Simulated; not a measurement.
# EuZn: which magnetic order is lowest

Aim: find out whether EuZn carries moments, and which collinear order costs least.

Method: PBEsol with U = 6 eV on Eu f; plane-wave spin-polarised DFT, collinear, default PAW files, self-consistent single point.

## (1) Set-up

It takes space group Pm-3m (No. 221, cubic). Conventional cell: a = 3.808 Å, b = 3.808 Å, c = 3.808 Å, α = 90.00°, β = 90.00°, γ = 90.00°. Nearest to Eu lie 8 Zn at 3.30 Å. Nearest to Zn lie 8 Eu at 3.30 Å. Farther neighbours are not listed.

As a file:

```cif
data_structure
_symmetry_space_group_name_H-M 'P 1'
_symmetry_Int_Tables_number 1
_cell_length_a 3.8080
_cell_length_b 3.8080
_cell_length_c 3.8080
_cell_angle_alpha 90.000
_cell_angle_beta 90.000
_cell_angle_gamma 90.000
_cell_volume 55.22
loop_
_atom_site_label
_atom_site_type_symbol
_atom_site_fract_x
_atom_site_fract_y
_atom_site_fract_z
_atom_site_occupancy
Eu1 Eu 0.00000 0.00000 0.00000 1
Zn2 Zn 0.50000 0.50000 0.50000 1
```

## (2) Order 1, typed as ferro +

The first start has every moment pointing the same way.

input.yaml reads:

```yaml
crystal:
  lattice:
    - [3.808, 0.0, 0.0]
    - [0.0, 3.808, 0.0]
    - [0.0, 0.0, 3.808]
  atoms:
    - { symbol: Eu, position: [0.0, 0.0, 0.0], spin: 7.0 }
    - { symbol: Zn, position: [0.5, 0.5, 0.5] }
magnetization:
  spin_polarized: true
kpoints:
  mp_grid: { grid: [10, 10, 10] }
hamiltonian:
  xc: pbesol
  hubbard:
    sites: [{ species: Eu, l: f, u_eff: 6.0 }]
    projectors: ortho-atomic
scf:
  occupations: { method: fermi_dirac, width: 0.1 }
  lower_state_search: "off"
checkpoint:
  write: ground.run
  compress: false
  write_wavefunctions: false
  write_every: 100000
```

On the command line:

```
dft run input.yaml --threads 4 --pin off --max-ram 8192MiB --backend cpu --events-out ev --progress --plain --runs-dir out
```

Numbers of over 12 decimals in the logs are rounded to 6 here.

The program printed:

```text
Engine: dft, aarch64-unknown-linux-gnu
Pseudopotentials: kind: paw
Pseudopotential: Eu, paw, valence charge 17, recommended cutoff 420 eV (normal), Eu.paw
Pseudopotential: Zn, paw, valence charge 12, recommended cutoff 420 eV (normal), Zn.paw
Functional definition: PBEsol
  exchange = pbesol_x
  correlation = pbesol_c
Crystal: 2 atoms, lattice volume = 55.219 Å³
Basis set: ecut = 420 eV, 1045 PW (Γ)
Bands: 22, of which v1, the nominal top of the filled ones, is band 15 counted from 1 (14 counted from 0)
Symmetry: 48 space group operations
Space group: Pm-3m (ITA 221), of the structure as read, at distance tolerance 3.8e-5 Å
Magnetic group: BNS 221.92 (UNI 1594), of the structure as read, at distance tolerance 3.8e-5 Å
k-points: 56 of 1000
Non-local potential: Eu, projectors of the file, l = 0: 3, l = 1: 2, l = 2: 2, l = 3: 3
Non-local potential: Zn, projectors of the file, l = 0: 2, l = 1: 2, l = 2: 3, l = 3: 1
PAW form: soft (Blöchl's): semilocal exchange-correlation on the pseudo side does not see the compensation charge
PAW frozen core: Eu, regenerated for the run's functional, and the local potential with it (the file was generated under x = pbe(κ = 0.804, μ = 0.219515), c = pbe(β = 0.066725))
PAW frozen core: Zn, regenerated for the run's functional, and the local potential with it (the file was generated under x = pbe(κ = 0.804, μ = 0.219515), c = pbe(β = 0.066725))
PAW one-centre angular grid: Eu, 590 points (default); XC on 64 Gauss nodes
PAW one-centre angular grid: Zn, 590 points (default); XC on 64 Gauss nodes
Initial density: superposition of atomic densities (chi_scale 0.1, normalization cell)
Starting moments: Σ|m| = 7 μB on 1 of 2 sites
Initial wavefunctions: pseudopotential atomic-orbital guess
Functional: x = pbesol(κ = 0.804, μ = 0.123457), c = pbesol(β = 0.046)
SCF iter   1: F=—  HF=-11944.094559 eV  |F-HF|=—  |Δ(HF+E_count)|=         —  Δρ=2.79e-1 (↑2.79e-1 ↓2.08e-1)  dr2=3.98e0  dr2_m=2.98e1  M=7.967 μB ∫|m|=7.978 μB  β_m=1.00  ethr=3.10e-3  ⟨swp⟩=5.8  Hψ=10728  notcnv=0
preconditioner: auto → Kerker (q_TF=auto, 2.451 Å⁻¹)  [metal: Δε(μ)=0.018 eV  Ē_g=10.990 eV  σ=0.100 eV  W_gap=0.05  n_scr=18 (ndim 8)  ℏωp=26.0 eV  f_vac=0.000  D(μ)=2.21/eV (n_scr^D=18)]
spin=Collinear: Kerker preconditioning applied to the charge; magnetization (m = ρ↑ − ρ↓) channel mixes plain (no charge-response kernel on spin).
SCF iter   2: F=—  HF=-11936.710979 eV  |F-HF|=—  |Δ(HF+E_count)|=    7.38e0  Δρ=5.05e-2 (↑5.05e-2 ↓2.08e-2)  dr2=9.09e-1  dr2_m=5.77e-1  M=7.624 μB ∫|m|=7.636 μB  β_m=1.00  ethr=3.10e-3  ⟨swp⟩=3.3  Hψ=6900  notcnv=0  defer=184
SCF iter   3: F=—  HF=-11940.253208 eV  |F-HF|=—  |Δ(HF+E_count)|=    3.54e0  Δρ=1.22e-2 (↑1.22e-2 ↓6.13e-3)  dr2=2.18e-1  dr2_m=1.17e-2  M=7.393 μB ∫|m|=7.404 μB  β_m=1.00  ethr=3.10e-3  ⟨swp⟩=3.2  Hψ=5518  notcnv=0  defer=175
SCF iter   4: F=—  HF=-11941.939930 eV  |F-HF|=—  |Δ(HF+E_count)|=    1.69e0  Δρ=1.10e-2 (↑1.10e-2 ↓2.18e-3)  dr2=3.56e-2  dr2_m=1.62e-2  M=7.265 μB ∫|m|=7.273 μB  β_m=0.30  ethr=7.53e-4  ⟨swp⟩=4.1  Hψ=6762  notcnv=0  defer=178
SCF iter   5: F=—  HF=-11944.123040 eV  |F-HF|=—  |Δ(HF+E_count)|=    2.18e0  Δρ=5.30e-3 (↑2.15e-3 ↓5.30e-3)  dr2=1.38e-2  dr2_m=5.42e-3  M=7.256 μB ∫|m|=7.264 μB  β_m=1.00  ethr=1.23e-4  ⟨swp⟩=2.6  Hψ=5498  notcnv=0  defer=170
SCF iter   6: F=—  HF=-11944.860433 eV  |F-HF|=—  |Δ(HF+E_count)|=   7.37e-1  Δρ=2.34e-3 (↑2.09e-3 ↓2.34e-3)  dr2=3.58e-3  dr2_m=1.05e-3  M=7.211 μB ∫|m|=7.219 μB  β_m=0.30  ethr=4.75e-5  ⟨swp⟩=2.8  Hψ=4982  notcnv=0  defer=170
SCF iter   7: F=—  HF=-11945.214492 eV  |F-HF|=—  |Δ(HF+E_count)|=   3.54e-1  Δρ=2.55e-3 (↑2.55e-3 ↓2.12e-3)  dr2=3.87e-4  dr2_m=2.72e-3  M=7.198 μB ∫|m|=7.205 μB  β_m=0.30  ethr=1.23e-5  ⟨swp⟩=2.8  Hψ=5420  notcnv=0  defer=170
Mixer restart at iter 7: flushing history
spin-set hold released at iteration 7 (site moments contracting): the magnetisation degrees of freedom join the quasi-Newton model from the next iteration; the mixer history was flushed
SCF iter   8: F=—  HF=-11945.343745 eV  |F-HF|=—  |Δ(HF+E_count)|=   1.29e-1  Δρ=2.09e-3 (↑1.79e-3 ↓2.09e-3)  dr2=9.97e-5  dr2_m=1.86e-3  M=7.195 μB ∫|m|=7.202 μB  β_m=0.65  ethr=1.33e-6  ⟨swp⟩=2.6  Hψ=4763  notcnv=0  defer=169
SCF iter   9: F=—  HF=-11945.472104 eV  |F-HF|=—  |Δ(HF+E_count)|=   1.28e-1  Δρ=2.08e-3 (↑2.08e-3 ↓6.27e-4)  dr2=9.36e-4  dr2_m=9.17e-4  M=7.179 μB ∫|m|=7.187 μB  β_m=0.55  ethr=3.44e-7  ⟨swp⟩=3.5  Hψ=6967  notcnv=0  defer=169
SCF iter  10: F=—  HF=-11945.471448 eV  |F-HF|=—  |Δ(HF+E_count)|=   6.56e-4  Δρ=5.63e-4 (↑5.06e-4 ↓5.63e-4)  dr2=1.02e-5  dr2_m=1.40e-4  M=7.182 μB ∫|m|=7.189 μB  β_m=0.75  ethr=3.44e-7  ⟨swp⟩=2.5  Hψ=4716  notcnv=0  defer=169
SCF iter  11: F=—  HF=-11945.471591 eV  |F-HF|=—  |Δ(HF+E_count)|=   1.43e-4  Δρ=2.05e-4 (↑2.05e-4 ↓1.30e-4)  dr2=3.26e-6  dr2_m=1.38e-5  M=7.180 μB ∫|m|=7.187 μB  β_m=0.87  ethr=3.50e-8  ⟨swp⟩=2.3  Hψ=4135  notcnv=0  defer=170
SCF iter  12: F=—  HF=-11945.471599 eV  |F-HF|=—  |Δ(HF+E_count)|=   8.18e-6  Δρ=7.26e-5 (↑7.19e-5 ↓7.26e-5)  dr2=5.67e-6  dr2_m=1.91e-7  M=7.179 μB ∫|m|=7.187 μB  β_m=0.63  ethr=1.12e-8  ⟨swp⟩=2.3  Hψ=4174  notcnv=0  defer=169
SCF iter  13: F=-11945.471595 eV  HF=-11945.471595 eV  |F-HF|=8.56e-8  |Δ(HF+E_count)|=   4.26e-6  Δρ=8.60e-6 (↑8.60e-6 ↓7.88e-6)  dr2=1.86e-8  dr2_m=2.62e-8  M=7.179 μB ∫|m|=7.187 μB  ethr=3.45e-10  ⟨swp⟩=7.2  Hψ=12163  notcnv=0
SCF 1 converged in 13 iterations: F = -11945.471595 eV  dr2 = 1.86e-8
  greatest PAW one-centre occupation: 1.001 electrons in one spin orbital (limit 2), on the Eu atom at site 0 (counted from 0), in its partial waves of l = 0
SCF converged after 13 iterations
Magnetization: 7.1792 μB (18.0896 up, 10.9104 down)
Absolute magnetization: 7.1870 μB (∫|ρ↑−ρ↓|, with the PAW one-centre terms)
Spin contamination: 0.0156 ħ² per cell (⟨S²⟩ above its minimum at these occupations)
Per-site moments (μB) at R_I (Å): [(6.951240, 1.360353), (0.028377, 1.360353)]
Free energy (F): -11945.471595 eV
Harris-Foulkes:  -11945.471595 eV  (|F-HF|=8.56e-8)
Internal energy: -11945.429410 eV  (E = F + TS)
E sigma→0 (E₀):  -11945.450502 eV
Entropy (-TS):   -0.042186 eV (-21.093 meV/atom)
Fermi energy:    9.515376 eV
--- Per-component energies (eV) ---
  E_band       = -4.611526
  E_kinetic    = 479.456241
  E_local      = -3697.086598  (includes V_loc(G=0)·N_el)
  E_nonlocal   = 1095.705316
  E_hartree    = 1505.065950
  E_xc         = -309.643921
  E_vxc        = -252.176334  (∫ρ·V_xc dr)
  E_hubbard    = 0.168585  (on-site DFT+U / exact-exchange correction)
  E_vhub       = -20.522384  (the Hubbard potential's part of the band-sum identity)
  E_paw        = -8079.026650  (= ΣΔE_a)
  E_vpaw       = -620.119994  (= ΣTr[D̂ρ^β])
  E_aug_tail   = -0.000324  (compensation charges beyond the density's cutoff)
  E_ewald      = -2941.452194
  E_core_change = 1.384186  (= ΣΔE_core)
  E_smearing   = -0.042186  (= −TS)
  E_closure    = 0.000000  (closes the sum)
  Σ components = -11945.471595   (vs F -11945.471595, Δ=0.00e0)
Occupation matrices written to <dir>
```

Run time: 3.5 s. Hardware: 4 threads of Arm Neoverse V2, shared host; peak memory 0.43 GiB; 11 s of CPU time.

Reading the cycles: dr2 is the Hartree energy of the density residual (eV), the measure of convergence; HF is the Harris–Foulkes estimate of the energy, which meets the free energy F at convergence.

Site moment by atom:

| atom | site moment (μB) |
| --- | --- |
| Eu1 | 6.95 |
| Zn2 | 0.03 |

The run ends ferromagnetic, with moments up to 6.95 μB.

## (3) Start 2: antiferro q=(1/2,1/2,1/2) +−

Wavevectors q are in fractions of the reciprocal vectors of the first cell as typed.

Now an order with opposed moments, at the same cutoff and smearing.

The cell is doubled to 4 atoms to hold this order.

input.yaml, the sections that differ from step 2:

```yaml
crystal:
  lattice:
    - [7.616, 0.0, 0.0]
    - [3.808, 3.808, 0.0]
    - [3.808, 0.0, 3.808]
  atoms:
    - { symbol: Eu, position: [0.0, 0.0, 0.0], spin: 7.0 }
    - { symbol: Eu, position: [0.5, 0.0, 0.0], spin: -7.0 }
    - { symbol: Zn, position: [0.75, 0.5, 0.5] }
    - { symbol: Zn, position: [0.25, 0.5, 0.5] }
kpoints:
  mp_grid: { grid: [5, 10, 10] }
# magnetization, hamiltonian, scf, checkpoint: as in step 2
```

The program printed:

```text
[...]
Crystal: 4 atoms, lattice volume = 110.439 Å³
Basis set: ecut = 420 eV, 2109 PW (Γ)
Bands: 44, of which v1, the nominal top of the filled ones, is band 29 counted from 1 (28 counted from 0)
Symmetry: 48 space group operations
[...]
k-points: 28 of 500
[...]
Starting moments: Σ|m| = 14 μB on 2 of 4 sites
Starting magnetic order: antiferromagnet; a translation exchanges its spin sublattices: spin-degenerate at every k-point
[...]
SCF iter   1: F=—  HF=-23888.255543 eV  |F-HF|=—  |Δ(HF+E_count)|=         —  Δρ=2.46e-1 (↑2.46e-1 ↓2.46e-1)  dr2=7.68e0  dr2_m=5.97e1  M=0.000 μB ∫|m|=14.728 μB  β_m=1.00  ethr=3.10e-3  ⟨swp⟩=5.8  Hψ=5108  notcnv=0  defer=8
[...]
SCF iter  13: F=-23890.934281 eV  HF=-23890.934281 eV  |F-HF|=4.64e-9  |Δ(HF+E_count)|=   1.50e-8  Δρ=1.50e-6 (↑1.50e-6 ↓1.50e-6)  dr2=1.34e-8  dr2_m=4.34e-10  M=0.000 μB ∫|m|=14.159 μB  ethr=1.61e-10  ⟨swp⟩=1.3  Hψ=3278  notcnv=0
SCF 1 converged in 13 iterations: F = -23890.934281 eV  dr2 = 1.34e-8
[...]
SCF converged after 13 iterations
an eigenvalue changed by more than its tolerance at an iteration that met the thresholds in force, so the SCF went on 1 time: the last check found none over its tolerance
Magnetization: 0.0000 μB (29.0000 up, 29.0000 down)
Absolute magnetization: 14.1606 μB (∫|ρ↑−ρ↓|, with the PAW one-centre terms)
[...]
Per-site moments (μB) at R_I (Å): [(6.938471, 1.360353), (-6.938471, 1.360353), (-7.994785249261894e-17, 1.360353), (6.893322623454738e-17, 1.360353)]
Free energy (F): -23890.934281 eV
[...]
Internal energy: -23890.862014 eV  (E = F + TS)
E sigma→0 (E₀):  -23890.898148 eV
Entropy (-TS):   -0.072267 eV (-18.067 meV/atom)
Fermi energy:    9.492311 eV
[...]
Occupation matrices written to <dir>
```

Elapsed: 3.6 s, on 4 threads; peak memory 0.63 GiB; 13 s of CPU time.

Site moment by atom:

```csv
atom,site moment (μB)
Eu1,6.94
Eu2,-6.94
Zn3,0.00
Zn4,0.00
```

The run ends antiferromagnetic, with moments up to 6.94 μB, 2.23 meV an atom above the first run in free energy.

## (4) Start 3: antiferro q=(0,1/2,1/2) +−

A self-consistent run from these starting moments shows which magnetic state they lead to.

This order needs a doubled cell of 4 atoms.

This run holds the same structure in another cell (a 7.616 → 3.808 Å, b 5.385 → 7.616 Å, α 60.0 → 45.0°, β 45.0 → 90.0°, γ 45.0 → 90.0°).

input.yaml, the sections that differ from step 3:

```yaml
crystal:
  lattice:
    - [3.808, 0.0, 0.0]
    - [0.0, 7.616, 0.0]
    - [0.0, 3.808, 3.808]
  atoms:
    - { symbol: Eu, position: [0.0, 0.0, 0.0], spin: 7.0 }
    - { symbol: Eu, position: [0.0, 0.5, 0.0], spin: -7.0 }
    - { symbol: Zn, position: [0.5, 0.0, 0.5] }
    - { symbol: Zn, position: [0.5, 0.5, 0.5] }
kpoints:
  mp_grid: { grid: [10, 5, 10] }
# magnetization, hamiltonian, scf, checkpoint: as in step 3
```

The program printed:

```text
[...]
Crystal: 4 atoms, lattice volume = 110.439 Å³
Basis set: ecut = 420 eV, 2101 PW (Γ)
Bands: 44, of which v1, the nominal top of the filled ones, is band 29 counted from 1 (28 counted from 0)
Symmetry: 16 space group operations
[...]
k-points: 72 of 500
[...]
Starting moments: Σ|m| = 14 μB on 2 of 4 sites
[...]
Per-site moments (μB) at R_I (Å): [(6.982782, 1.360353), (-6.982782, 1.360353), (1.2238281379143104e-16, 1.360353), (-2.3860124017907093e-16, 1.360353)]
Free energy (F): -23890.981048 eV
[...]
Internal energy: -23890.907336 eV  (E = F + TS)
E sigma→0 (E₀):  -23890.944192 eV
Entropy (-TS):   -0.073712 eV (-18.428 meV/atom)
Fermi energy:    9.474154 eV
[...]
Occupation matrices written to <dir>
[key lines of the parts left out:]
SCF converged after 16 iterations
Magnetization: 0.0000 μB (29.0000 up, 29.0000 down)
```

Wall time 10 s (4 threads); peak memory 0.86 GiB.

Site moment by atom:

```csv
atom,site moment (μB)
Eu1,6.98
Eu2,-6.98
Zn3,0.00
Zn4,0.00
```

The run ends antiferromagnetic, with moments up to 6.98 μB, 9.46 meV an atom below the first run in free energy.

## (5) Order 4, typed as antiferro q=(0,0,1/2) +−

The density is converged from the given moments; the state reached depends on that start.

This order needs a doubled cell of 4 atoms.

This run holds the same structure in another cell (b 7.616 → 3.808 Å, c 5.385 → 7.616 Å, α 45.0 → 90.0°).

input.yaml, the sections that differ from step 4:

```yaml
crystal:
  lattice:
    - [3.808, 0.0, 0.0]
    - [0.0, 3.808, 0.0]
    - [0.0, 0.0, 7.616]
  atoms:
    - { symbol: Eu, position: [0.0, 0.0, 0.0], spin: 7.0 }
    - { symbol: Eu, position: [0.0, 0.0, 0.5], spin: -7.0 }
    - { symbol: Zn, position: [0.5, 0.5, 0.25] }
    - { symbol: Zn, position: [0.5, 0.5, 0.75] }
kpoints:
  mp_grid: { grid: [10, 10, 5] }
# magnetization, hamiltonian, scf, checkpoint: as in step 4
```

The program printed:

```text
[...]
Crystal: 4 atoms, lattice volume = 110.439 Å³
Basis set: ecut = 420 eV, 2153 PW (Γ)
Bands: 44, of which v1, the nominal top of the filled ones, is band 29 counted from 1 (28 counted from 0)
Symmetry: 16 space group operations
[...]
k-points: 63 of 500
[...]
Starting moments: Σ|m| = 14 μB on 2 of 4 sites
[...]
Per-site moments (μB) at R_I (Å): [(6.954093, 1.360353), (-6.954093, 1.360353), (-1.873985825766981e-15, 1.360353), (2.004291330422112e-15, 1.360353)]
Free energy (F): -23890.947421 eV
[...]
Internal energy: -23890.874983 eV  (E = F + TS)
E sigma→0 (E₀):  -23890.911202 eV
Entropy (-TS):   -0.072438 eV (-18.109 meV/atom)
Fermi energy:    9.500148 eV
[...]
Occupation matrices written to <dir>
[key lines of the parts left out:]
SCF converged after 18 iterations
Magnetization: 0.0000 μB (29.0000 up, 29.0000 down)
```

Wall time 9.9 s (4 threads); peak memory 0.8 GiB; 39 s of CPU time.

The run ends antiferromagnetic, with moments up to 6.95 μB, 1.06 meV an atom below the first run in free energy.

## (6) Ranking

Lowest of the starts tried; no proof of the ground state. Ranking, by row:

```
                 typed order        final state  order kept  energy over the lowest (meV an atom)  energy (meV a magnetic atom)  largest moment (μB)  net moment (μB a cell)  atoms
  antiferro q=(0,1/2,1/2) +-  antiferromagnetic         yes                                     0                             0                6.983                       0      4
    antiferro q=(0,0,1/2) +-  antiferromagnetic         yes                                 8.407                         16.81                6.954                       0      4
                     ferro +      ferromagnetic         yes                                 9.464                         18.93                6.951                   7.179      2
antiferro q=(1/2,1/2,1/2) +-  antiferromagnetic         yes                                 11.69                         23.38                6.938                       0      4
```

## (7) Check by the couplings

Couplings from a run on the lowest state (constrained moments), the nearest shells, then any above a tenth of the largest J:

| pair | distance (Å) | mean J (meV) | range within the shell (meV) |
| --- | --- | --- | --- |
| Eu–Eu | 3.81 | -0.412 | 0.025 |
| Eu–Eu | 5.39 | -0.408 | 0.034 |
| Eu–Eu | 6.60 | 0.883 | 0 |
| Eu–Eu | 7.62 | 0.295 | 0.046 |
| Eu–Eu | 8.51 | -0.00956 | 0.014 |
| Eu–Eu | 9.33 | -0.144 | 0.0094 |

With E = −Σ J e·e over ordered pairs, summed pair by pair out to 10.77 Å, the orders cost (meV a magnetic atom):

| typed order | self-consistent | from the couplings |
| --- | --- | --- |
| antiferro q=(0,1/2,1/2) +- | 0.0 | 0.0 |
| antiferro q=(0,0,1/2) +- | 16.8 | 15.5 |
| ferro + | 18.9 | 14.4 |
| antiferro q=(1/2,1/2,1/2) +- | 23.4 | 23.2 |

## (8) Outcome

| Property | Result |
| --- | --- |
| lowest state found | antiferromagnetic (typed antiferro q=(0,1/2,1/2) +−) |
| largest site moment in that state | 6.98 μB |
| net moment a cell in that state | 0 μB |
| next state | antiferromagnetic, 16.8 meV a magnetic atom higher |

Of the runs that finished, the antiferromagnetic state from the start «antiferro q=(0,1/2,1/2) +−» lies lowest, with moments up to 6.98 μB, 17 meV a magnetic atom below the next, another antiferromagnetic state. The moments on Eu change by no more than 1 % between the orders, so they keep their size. A coupling run on the lowest state with moments reads a negative rotation (-0.064 meV a cell at q = (-0.50, 0.00, -0.50) of its cell, a point of a coarse mesh), so another order, collinear or not, may lie lower; for orders in the ranking the self-consistent energies outweigh this reading. The couplings rank the orders otherwise than the self-consistent runs; why was not tested.

Caveats: Only free energies at a smearing of 0.1 eV are compared; with states at the Fermi level the differences shift at zero width. Only 4 distinct end states were reached, which is no proof of the ground state: further patterns and wavevectors are not in the ranking. The cell is a database entry; whether it is the phase that this substance takes at low temperature was not checked, so the results belong to this structure alone. The program's own search for lower states was off in the run that this rests on. The 4f shell is half filled, so it carries no orbital moment to first order.

[Logs and program files are shortened in this print: banners, set-up blocks, solver, clock and traceback lines can be left out without a mark of their own.]

[Logs are printed without paths, hosts, clocks, repeated set-up lines and the standing remarks that a program may print on its own settings, such as how far it seeks lower states.]

[Hosts, paths, dates, database ids (printed as entryN), source tags and the programs' standing remarks are cut or masked in the printed files.]

[Where a cell is said to come from a database of computed structures, the database is the Materials Project.]
